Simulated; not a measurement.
# Charge state 0 of K_i (8-fold void) in KF (Fm-3m)

Aim: the structure, spin and electronic states of K_i (8-fold void) in KF (Fm-3m) with charge 0. The model is a cell of 54 host atoms with 1 K put in.

Calculated with an electronic-structure code; plane-wave PAW DFT, PBEsol; relaxation and single points of a defect supercell.

### Step 1. Starting point

The cell holds 55 atoms: 28 K and 27 F. Cell: a = 11.262 Å, b = 11.262 Å, c = 11.262 Å, α = 60.0°, β = 60.0°, γ = 60.0°. It derives from KF (space group Fm-3m). Nearest the centre at fractional (0.750, 0.750, 0.083): K55 at 0.00 Å, F54 at 2.30 Å, K49 at 2.30 Å, F32 at 2.30 Å, F44 at 2.30 Å, K13 at 2.30 Å, K37 at 2.30 Å, K51 at 2.30 Å.

As a file:

```xyz
55
Lattice="0.0000 7.9632 7.9632 7.9632 0.0000 7.9632 7.9632 7.9632 0.0000" Properties=species:S:1:pos:R:3 pbc="T T T"
K     0.0000    0.0000    0.0000
F     2.6544    2.6544    2.6544
K     2.6544    2.6544    0.0000
F     5.3088    5.3088    2.6544
K     5.3088    5.3088    0.0000
F     7.9632    7.9632    2.6544
K     2.6544    0.0000    2.6544
F     5.3088    2.6544    5.3088
K     5.3088    2.6544    2.6544
F     7.9632    5.3088    5.3088
K     7.9632    5.3088    2.6544
F    10.6177    7.9632    5.3088
K     5.3088    0.0000    5.3088
F     7.9632    2.6544    7.9632
K     7.9632    2.6544    5.3088
F    10.6177    5.3088    7.9632
K    10.6177    5.3088    5.3088
F    13.2721    7.9632    7.9632
K     0.0000    2.6544    2.6544
F     2.6544    5.3088    5.3088
K     2.6544    5.3088    2.6544
F     5.3088    7.9632    5.3088
K     5.3088    7.9632    2.6544
F     7.9632   10.6177    5.3088
K     2.6544    2.6544    5.3088
F     5.3088    5.3088    7.9632
K     5.3088    5.3088    5.3088
F     7.9632    7.9632    7.9632
K     7.9632    7.9632    5.3088
F    10.6177   10.6177    7.9632
K     5.3088    2.6544    7.9632
F     7.9632    5.3088   10.6177
K     7.9632    5.3088    7.9632
F    10.6177    7.9632   10.6177
K    10.6177    7.9632    7.9632
F    13.2721   10.6177   10.6177
K     0.0000    5.3088    5.3088
F     2.6544    7.9632    7.9632
K     2.6544    7.9632    5.3088
F     5.3088   10.6177    7.9632
K     5.3088   10.6177    5.3088
F     7.9632   13.2721    7.9632
K     2.6544    5.3088    7.9632
F     5.3088    7.9632   10.6177
K     5.3088    7.9632    7.9632
F     7.9632   10.6177   10.6177
K     7.9632   10.6177    7.9632
F    10.6177   13.2721   10.6177
K     5.3088    5.3088   10.6177
F     7.9632    7.9632   13.2721
K     7.9632    7.9632   10.6177
F    10.6177   10.6177   13.2721
K    10.6177   10.6177   10.6177
F    13.2721   13.2721   13.2721
K     6.6360    6.6360   11.9449
```

Known beforehand: the electronic dielectric constant, 2.02, and the static one, 6.21, from a response run on this crystal (DFPT, PBEsol) at that run's own cell.

The cell's shortest repeat is 11.3 Å.

The run is spin-polarised, with the moment locked to 1 μB.

### Step 2. Relaxing the atoms, PBEsol

Each atom starts 0.05 Å or so off its site in a random direction: a symmetric start keeps its symmetry, and would miss off-centre moves and Jahn–Teller distortions. Forces are taken at one point at (¼, ¼, ¼). The electron count is odd, so at least one spin is unpaired; this run locks the moment at 1 μB.

q0_M1.relax/input.yaml

```yaml
crystal:
  lattice:
    - [0.0, 2.6544134, 2.6544134]
    - [2.6544134, 0.0, 2.6544134]
    - [2.6544134, 2.6544134, 0.0]
  atoms:
    - { symbol: K, position: [0.0, 0.0, 0.0] }
    - { symbol: F, position: [0.5, 0.5, 0.5] }
  supercell: [3, 3, 3]
  defects: [{ interstitial: { symbol: K, position: [0.75, 0.75, 0.083333] } }]
basis:
  ecutwfc: 420
  xc_grid: 2
hamiltonian:
  xc: pbesol
  pseudopotentials: { kind: paw, paw: { folder: soft_1 }, xc_functional: pbe }
kpoints:
  mp_grid: { grid: [1, 1, 1], shift: [0.25, 0.25, 0.25] }
magnetization:
  spin_polarized: true
  initial_magnetization: 1
  spin_locking: { lock_magnetization: hard }
scf:
  occupations: { method: fixed }
  max_iter: 60
output:
  forces: true
  charged_corrections: { epsilon: 2.02, static_epsilon: 6.21 }
relax:
  f_tol: 0.02
  max_steps: 80
  random_displacement: { amplitude: 0.05, seed: 7739 }
checkpoint:
  write: "../q0_M1.relax.run"
  compress: false
  write_wavefunctions: true
  write_every: 100000
```

Command:

```bash
$ dft run input.yaml --threads 4 --pin off --max-ram 7536MiB --backend cpu --events-out ev --progress --plain --runs-dir out
```

Numbers of over 12 decimals in the logs are rounded to 6 here.

What it wrote:

```text
[... repeated set-up lines and file paths are left out, and long positions are rounded to six places ...]
Engine: dft, aarch64-unknown-linux-gnu
Pseudopotentials: kind: paw
Pseudopotential: K, paw, valence charge 9, recommended cutoff 420 eV (normal), soft_1/K.paw
Pseudopotential: F, paw, valence charge 7, recommended cutoff 420 eV (normal), soft_1/F.paw
Functional definition: PBEsol
  exchange = pbesol_x
  correlation = pbesol_c
Crystal: 55 atoms, lattice volume = 1009.949 Å³
Basis set: ecut = 420 eV, 19795 PW (Γ), exchange–correlation on 160×160×160 points (8 copies of the dense FFT grid, shifted against one another)
Bands: 276, of which v1, the nominal top of the filled ones, is band 221 counted from 1 (220 counted from 0)
Symmetry: 1 space group operations
k-points: 1
Non-local potential: K, projectors of the file, l = 0: 3, l = 1: 2, l = 2: 2
Non-local potential: F, projectors of the file, l = 0: 2, l = 1: 2, l = 2: 1
PAW form: soft (Blöchl's): semilocal exchange-correlation on the pseudo side does not see the compensation charge
PAW frozen core: K, regenerated for the run's functional, and the local potential with it (the file was generated under x = pbe(κ = 0.804, μ = 0.219515), c = pbe(β = 0.066725))
PAW frozen core: F, regenerated for the run's functional, and the local potential with it (the file was generated under x = pbe(κ = 0.804, μ = 0.219515), c = pbe(β = 0.066725))
PAW one-centre angular grid: K, 110 points (default); XC on 64 Gauss nodes
PAW one-centre angular grid: F, 110 points (default); XC on 64 Gauss nodes
Initial density: superposition of atomic densities (chi_scale 0.1, normalization cell, long waves kept (reshape's long-wave potential 0.35 eV rms))
Starting moments: Σ|m| = 1 μB on 55 of 55 sites
Initial wavefunctions: pseudopotential atomic-orbital guess
Functional: x = pbesol(κ = 0.804, μ = 0.123457), c = pbesol(β = 0.046)
SCF iter   1: F=—  HF=-64231.644647 eV  |F-HF|=—  |Δ(HF+E_count)|=         —  Δρ=1.20e-1 (↑1.18e-1 ↓1.20e-1)  dr2=6.04e2  dr2_m=1.57e-1  M=1.000 μB ∫|m|=1.054 μB  β_m=0.30  ethr=3.10e-3  ⟨swp⟩=8.0  Hψ=2012  notcnv=0  defer=102
preconditioner: auto → Resta (q_TF=auto, 2.376 Å⁻¹)  ε∞=3.4  [insulator: Δε(μ)=0.014 eV  Ē_g=14.771 eV  n_scr=258 (ndim 8)  ℏωp=22.7 eV  f_vac=0.000  ε∞_Penn≈3.4]
spin=Collinear: Resta preconditioning applied to the charge; magnetization (m = ρ↑ − ρ↓) channel mixes plain (no charge-response kernel on spin).
SCF iter   2: F=—  HF=-64130.821838 eV  |F-HF|=—  |Δ(HF+E_count)|=    1.01e2  Δρ=2.14e-2 (↑2.04e-2 ↓2.14e-2)  dr2=2.16e1  dr2_m=2.18e-2  M=1.000 μB ∫|m|=1.004 μB  β_m=0.31  ethr=3.10e-3  ⟨swp⟩=6.0  Hψ=1236  notcnv=0  defer=106
SCF iter   3: F=—  HF=-64126.659816 eV  |F-HF|=—  |Δ(HF+E_count)|=    4.16e0  Δρ=1.36e-2 (↑1.28e-2 ↓1.36e-2)  dr2=8.89e0  dr2_m=1.19e-2  M=1.000 μB ∫|m|=1.006 μB  β_m=0.56  ethr=3.10e-3  ⟨swp⟩=2.0  Hψ=972  notcnv=0  defer=106
SCF iter   4: F=—  HF=-64124.630397 eV  |F-HF|=—  |Δ(HF+E_count)|=    2.03e0  Δρ=5.16e-3 (↑4.95e-3 ↓5.16e-3)  dr2=8.26e-1  dr2_m=1.08e-3  M=1.000 μB ∫|m|=1.022 μB  β_m=0.55  ethr=2.02e-3  ⟨swp⟩=2.0  Hψ=1039  notcnv=0  defer=104
SCF iter   5: F=—  HF=-64124.657374 eV  |F-HF|=—  |Δ(HF+E_count)|=   2.70e-2  Δρ=2.13e-3 (↑2.08e-3 ↓2.13e-3)  dr2=1.27e-1  dr2_m=2.19e-4  M=1.000 μB ∫|m|=1.032 μB  β_m=0.72  ethr=1.87e-4  ⟨swp⟩=4.0  Hψ=801  notcnv=0  defer=107
SCF iter   6: F=—  HF=-64124.754897 eV  |F-HF|=—  |Δ(HF+E_count)|=   9.75e-2  Δρ=5.59e-4 (↑5.37e-4 ↓5.59e-4)  dr2=1.19e-2  dr2_m=1.09e-5  M=1.000 μB ∫|m|=1.043 μB  β_m=0.75  ethr=2.89e-5  ⟨swp⟩=4.5  Hψ=956  notcnv=0  defer=107
SCF iter   7: F=—  HF=-64124.763829 eV  |F-HF|=—  |Δ(HF+E_count)|=   8.93e-3  Δρ=3.10e-4 (↑3.09e-4 ↓3.10e-4)  dr2=3.08e-3  dr2_m=1.90e-6  M=1.000 μB ∫|m|=1.042 μB  β_m=0.72  ethr=2.70e-6  ⟨swp⟩=2.0  Hψ=818  notcnv=0  defer=107
SCF iter   8: F=—  HF=-64124.766932 eV  |F-HF|=—  |Δ(HF+E_count)|=   3.10e-3  Δρ=9.27e-5 (↑9.27e-5 ↓8.96e-5)  dr2=3.25e-4  dr2_m=4.21e-7  M=1.000 μB ∫|m|=1.042 μB  β_m=0.70  ethr=6.99e-7  ⟨swp⟩=2.0  Hψ=917  notcnv=0  defer=107
SCF iter   9: F=—  HF=-64124.767120 eV  |F-HF|=—  |Δ(HF+E_count)|=   1.88e-4  Δρ=2.91e-5 (↑2.91e-5 ↓2.80e-5)  dr2=4.13e-5  dr2_m=1.16e-7  M=1.000 μB ∫|m|=1.042 μB  β_m=0.85  ethr=7.38e-8  ⟨swp⟩=2.5  Hψ=893  notcnv=0  defer=107
SCF iter  10: F=-64124.767159 eV  HF=-64124.767159 eV  |F-HF|=2.40e-7  |Δ(HF+E_count)|=   3.91e-5  Δρ=6.84e-6 (↑6.84e-6 ↓6.63e-6)  dr2=2.06e-6  dr2_m=5.53e-9  M=1.000 μB ∫|m|=1.042 μB  ethr=2.27e-9  ⟨swp⟩=4.0  Hψ=1444  notcnv=0
SCF 1 converged in 10 iterations: F = -64124.767159 eV  dr2 = 2.06e-6
  greatest PAW one-centre occupation: 0.989 electrons in one spin orbital (limit 2), on the K atom at site 54 (counted from 0), in its partial waves of l = 0
relax step   1: F+E_penalty+E_count = -64124.76715938 eV  Δ(F+E_penalty+E_count) = +0.000e0 eV  max|allowed force component| = 3.406e0 eV/Å  Δτ_max = 0.0000 Å  (10 SCF iters, dr2 threshold 1.00e-5 eV, accepted)
[... the SCF cycles and remarks between the steps are left out from here to the last step ...]
relax step   2: F+E_penalty+E_count = -64127.30507060 eV  Δ(F+E_penalty+E_count) = -2.538e0 eV  max|allowed force component| = 1.495e0 eV/Å  Δτ_max = 0.1976 Å  (6 SCF iters, dr2 threshold 1.00e-4 eV, accepted)
relax step   3: F+E_penalty+E_count = -64128.42822814 eV  Δ(F+E_penalty+E_count) = -1.123e0 eV  max|allowed force component| = 4.680e-1 eV/Å  Δτ_max = 0.2000 Å  (6 SCF iters, dr2 threshold 1.00e-4 eV, accepted)
relax step   4: F+E_penalty+E_count = -64128.62362612 eV  Δ(F+E_penalty+E_count) = -1.954e-1 eV  max|allowed force component| = 2.367e-2 eV/Å  Δτ_max = 0.1541 Å  (6 SCF iters, dr2 threshold 2.15e-5 eV, accepted)
relax step   5: F+E_penalty+E_count = -64128.62362931 eV  Δ(F+E_penalty+E_count) = -3.186e-6 eV  max|allowed force component| = 2.353e-2 eV/Å  Δτ_max = 0.0000 Å  (4 SCF iters, accepted)
SCF iter   1: F=—  HF=-64128.624673 eV  |F-HF|=—  |Δ(HF+E_count)|=         —  Δρ=3.66e-4 (↑3.66e-4 ↓3.48e-4)  dr2=4.37e-3  dr2_m=4.05e-6  M=1.000 μB ∫|m|=1.041 μB  β_m=0.30  ethr=1.02e-5  ⟨swp⟩=5.5  Hψ=1202  notcnv=0  defer=107
SCF iter   2: F=—  HF=-64128.623659 eV  |F-HF|=—  |Δ(HF+E_count)|=   1.01e-3  Δρ=2.34e-4 (↑2.34e-4 ↓2.23e-4)  dr2=1.78e-3  dr2_m=1.69e-6  M=1.000 μB ∫|m|=1.041 μB  β_m=0.55  ethr=9.91e-7  ⟨swp⟩=2.0  Hψ=798  notcnv=0  defer=106
SCF iter   3: F=—  HF=-64128.622973 eV  |F-HF|=—  |Δ(HF+E_count)|=   6.85e-4  Δρ=3.66e-5 (↑3.66e-5 ↓3.65e-5)  dr2=2.66e-5  dr2_m=3.33e-8  M=1.000 μB ∫|m|=1.041 μB  β_m=0.64  ethr=4.04e-7  ⟨swp⟩=2.0  Hψ=843  notcnv=0  defer=105
SCF iter   4: F=—  HF=-64128.624476 eV  |F-HF|=—  |Δ(HF+E_count)|=   1.50e-3  Δρ=1.69e-5 (↑1.69e-5 ↓1.66e-5)  dr2=6.57e-6  dr2_m=6.03e-9  M=1.000 μB ∫|m|=1.041 μB  β_m=0.60  ethr=6.03e-9  ⟨swp⟩=2.0  Hψ=895  notcnv=0  defer=99
SCF iter   5: F=—  HF=-64128.624475 eV  |F-HF|=—  |Δ(HF+E_count)|=   1.08e-6  Δρ=3.28e-6 (↑3.27e-6 ↓3.28e-6)  dr2=5.21e-7  dr2_m=1.28e-9  M=1.000 μB ∫|m|=1.041 μB  β_m=0.80  ethr=1.49e-9  ⟨swp⟩=2.0  Hψ=839  notcnv=0  defer=99
SCF iter   6: F=-64128.624475 eV  HF=-64128.624475 eV  |F-HF|=1.10e-8  |Δ(HF+E_count)|=   7.43e-8  Δρ=1.25e-6 (↑1.20e-6 ↓1.25e-6)  dr2=4.65e-8  dr2_m=5.19e-11  M=1.000 μB ∫|m|=1.041 μB  ethr=2.27e-11  ⟨swp⟩=3.5  Hψ=1443  notcnv=0
SCF 6 converged in 6 iterations: F = -64128.624475 eV  dr2 = 4.65e-8
relax step   6: F+E_penalty+E_count = -64128.62447498 eV  Δ(F+E_penalty+E_count) = -8.457e-4 eV  max|allowed force component| = 4.901e-3 eV/Å  Δτ_max = 0.0127 Å  (6 SCF iters, accepted)
NSCF: frozen V_eff on 1 k-points
the band table was solved once a step of the walk had ended and its energy, with any forces and stress, was formed, with the checks that follow a solve (2413 applications of the Hamiltonian). They found nothing against the state; [...]
SCF converged after 6 iterations
Stability checked in part: among states of this total moment the steps that led to this state did not find it unstable. No probe was made; neither looks for a lower state of another moment (fixed_total_moment; see scf.lower_state_search)
Magnetization: 1.0000 μB (221.0000 up, 220.0000 down)
Absolute magnetization: 1.0460 μB (∫|ρ↑−ρ↓|, with the PAW one-centre terms)
Spin contamination: 0.0004 ħ² per cell (⟨S²⟩ above its minimum at these occupations)
Per-site moments (μB) at R_I (Å): [(0.00352746, 1.079521), (0.00189925, 1.080443), (0.00326535, 1.098958), [... 52 left out ...]
Free energy (F): -64128.624475 eV
Harris-Foulkes:  -64128.624475 eV  (|F-HF|=1.10e-8)
Internal energy: -64128.624475 eV  (E = F + TS)
E sigma→0 (E₀):  -64128.624475 eV
Fermi energy:    7.933222 (↑ 7.933222, ↓ 1.727176) eV
--- Per-component energies (eV) ---
  E_band       = -3324.331001
  E_kinetic    = 12503.291771
  E_local      = -30128.522700  (includes V_loc(G=0)·N_el)
  E_nonlocal   = 2740.979623
  E_hartree    = 10818.866215
  E_xc         = -5829.097367
  E_vxc        = -7287.992317  (∫ρ·V_xc dr)
  E_paw        = -26679.705554  (= ΣΔE_a)
  E_vpaw       = -2789.842192  (= ΣTr[D̂ρ^β])
  E_aug_tail   = 0.018683  (compensation charges beyond the density's cutoff)
  E_ewald      = -27558.621887
  E_core_change = 4.166740  (= ΣΔE_core)
  E_smearing   = -0.000000  (= −TS)
  E_closure    = 0.000000  (closes the sum)
  Σ components = -64128.624475   (vs F -64128.624475, Δ=0.00e0)
--- Forces (eV/Å), atoms counted from 1 ---
  atom   1  K      0.00064666     0.00033141     0.00042088
  atom   2  F      0.00004695     0.00048600     0.00077545
  [... 10 atoms left out ...]
  atom  13  K     -0.00213180     0.00172600     0.00128569
  [... 18 atoms left out ...]
  atom  32  F     -0.00408955     0.00482524     0.00473958
  [... 4 atoms left out ...]
  atom  37  K      0.00092482    -0.00216999     0.00090570
  [... 6 atoms left out ...]
  atom  44  F      0.00414494    -0.00317183     0.00403549
  [... 3 atoms left out ...]
  atom  48  F      0.00108462    -0.00005569    -0.00007303
  atom  49  K      0.00183975     0.00167630     0.00096993
  atom  50  F     -0.00179658    -0.00093228    -0.00107852
  atom  51  K      0.00068610     0.00053747    -0.00177766
  [... 2 atoms left out ...]
  atom  54  F      0.00357120     0.00351231    -0.00268076
  atom  55  K     -0.00213667    -0.00375130    -0.00490113
  max |Σ_I F_I| component: 2.02e-5 eV/Å
--- Band table (eV) ---
  k-point 0 ↑: bands = ["-25.0429", "-24.6956", "-24.6952", "-24.6914", [... 268 left out ...] "12.2781", "12.4575", "12.4576", "12.5178"]
  k-point 0 ↓: bands = ["-25.0351", "-24.6876", "-24.6872", "-24.6838", [... 268 left out ...] "12.3342", "12.5053", "12.5054", "12.5732"]
--- Relaxed structure (6 steps of the walk, 6 accepted, 0 SCFs on fresh bases) ---
  F+E_penalty+E_count = -64128.62447498 eV   max|allowed force component| = 4.901e-3 eV/Å
  atoms:
    - { symbol: K, position: [0.002242, 0.001630, -0.000662] }
    - { symbol: F, position: [0.167347, 0.166798, 0.166015] }
    [... 10 atoms left out ...]
    - { symbol: K, position: [0.054346, 0.647993, -0.018183] }
    [... 18 atoms left out ...]
    - { symbol: F, position: [0.492110, 0.835278, 0.169107] }
    [... 4 atoms left out ...]
    - { symbol: K, position: [0.648578, 0.053831, -0.018086] }
    [... 6 atoms left out ...]
    - { symbol: F, position: [0.835839, 0.491605, 0.169004] }
    [... 3 atoms left out ...]
    - { symbol: F, position: [0.835821, 0.495578, 0.829447] }
    - { symbol: K, position: [0.649091, 0.648444, -0.017771] }
    - { symbol: F, position: [0.836193, 0.835798, 0.169632] }
    - { symbol: K, position: [0.648580, 0.648010, 0.387737] }
    [... 2 atoms left out ...]
    - { symbol: F, position: [0.835822, 0.835106, 0.825520] }
    - { symbol: K, position: [0.750334, 0.749808, 0.083709] }
```

It took 2.4 min on 4 threads of Arm Neoverse V1, shared host; peak memory 3.1 GiB; 9.3 min of CPU time.

Step by step:

```tsv
step	energy less that of the first step (eV)	largest force component (eV/Å)
1	0.0000	3.4056
2	-2.5379	1.4948
3	-3.6611	0.4680
4	-3.8565	0.0237
5	-3.8565	0.0235
6	-3.8573	0.0049
```

The atoms that moved most (Å, from the sites as typed, ahead of the random displacement, the mean shift of all atoms taken out):

```tsv
atom	dx	dy	dz	length
K51	0.288	0.288	-0.289	0.500
K37	0.288	-0.289	0.288	0.500
K13	-0.290	0.287	0.287	0.499
K49	-0.283	-0.283	-0.282	0.489
F50	0.047	0.045	0.046	0.080
F32	0.039	-0.044	-0.044	0.074
F44	-0.045	0.038	-0.044	0.073
F54	-0.044	-0.043	0.037	0.072
```

The largest force component ends at 0.0049 eV/Å, within the tolerance of 0.02 eV/Å. The energy fell by 3.86 eV, counted from the randomly displaced start.

Neighbours of K55 at the end:

```tsv
atom	distance (Å)
F50	2.370
F54	2.374
F44	2.374
F32	2.374
K13	2.795
K37	2.796
K51	2.796
K49	2.796
```

(Part 1 of 2 ends here.)

[Logs are printed without paths, hosts, clocks, repeated set-up lines and the standing remarks that a program may print on its own settings, such as how far it seeks lower states.]

[Hosts, paths, dates, database ids (printed as entryN), source tags and the programs' standing remarks are cut or masked in the printed files.]

[A defect's name tells the site on which it was built; relaxed atoms can leave that site.]

[For some hosts the program warned that the k-mesh of the response run may be too coarse for force constants and the static dielectric constant; such warnings are not shown here.]
